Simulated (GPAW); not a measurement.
TlCl (Fm-3m), treated twice.

```
Tl Cl
1.0
     0.00000    3.21955    3.21955
     3.21955    0.00000    3.21955
     3.21955    3.21955    0.00000
Tl Cl
1 1
Direct
  0.00000 0.00000 0.00000
  0.50000 0.50000 0.50000
```

The cell and positions are those that the Materials Project relaxed with its own functionals (PBE, PBE+U or r2SCAN), kept fixed. This is not the form that TlCl usually takes at ambient conditions. Spin-orbit coupling is left out unless a run names it.

The first (GPAW, G0W0 on LDA, PAW, 4×4×4 mesh, 199 bands, screening to 120 eV, Godby-Needs plasmon pole) moved the gap on the mesh from 2.13 eV to 3.52 eV.

What gap does the second give (GPAW, G0W0 on LDA, PAW, 4×4×4 mesh, 199 bands, screening to 120 eV, full frequency, Hilbert transform)?

3.54 eV, that is +0.02 eV from the first. These two treatments agree here; that need not hold for other pole counts or grids.

These stock PAW sets were not made for GW.

In the G0W0 run levels were corrected at 2 k points alone, so a gap called «on the mesh» is the least over those, and an edge elsewhere would be missed.

Wall times in the study that this comes from, which may hold more runs than are used here (GPAW, LDA, TlCl, 2 atoms, cutoff 450 eV), all on 4 MPI ranks of Arm Neoverse V2, shared host:

| run | k-mesh | bands | screening cutoff | frequencies | wall time |
| --- | --- | --- | --- | --- | --- |
| SCF | 6×6×6 | – | – | – | 4.2 s |
| states at fixed density | 4×4×4 | 438 | – | – | 9.8 s |
| G0W0 | 4×4×4 | 199 | 120 eV | plasmon pole | 53 s |
| G0W0 | 4×4×4 | 199 | 120 eV | full frequency | 97 s |

Each time is that of one step. Some steps read the files of earlier runs, which need not all be listed here.

[Paths, hosts, dates, memory and timing lines, banners, echoed tables and standing remarks are left out of the program output.]

[Logs are printed without paths, hosts, clocks, repeated set-up lines and the standing remarks that a program may print on its own settings, such as how far it seeks lower states.]

[Runs of the session that timed out or met a known fault of the program may be left out.]

[Hosts, paths, dates, database ids (printed as entryN), source tags and the programs' standing remarks are cut or masked in the printed files.]
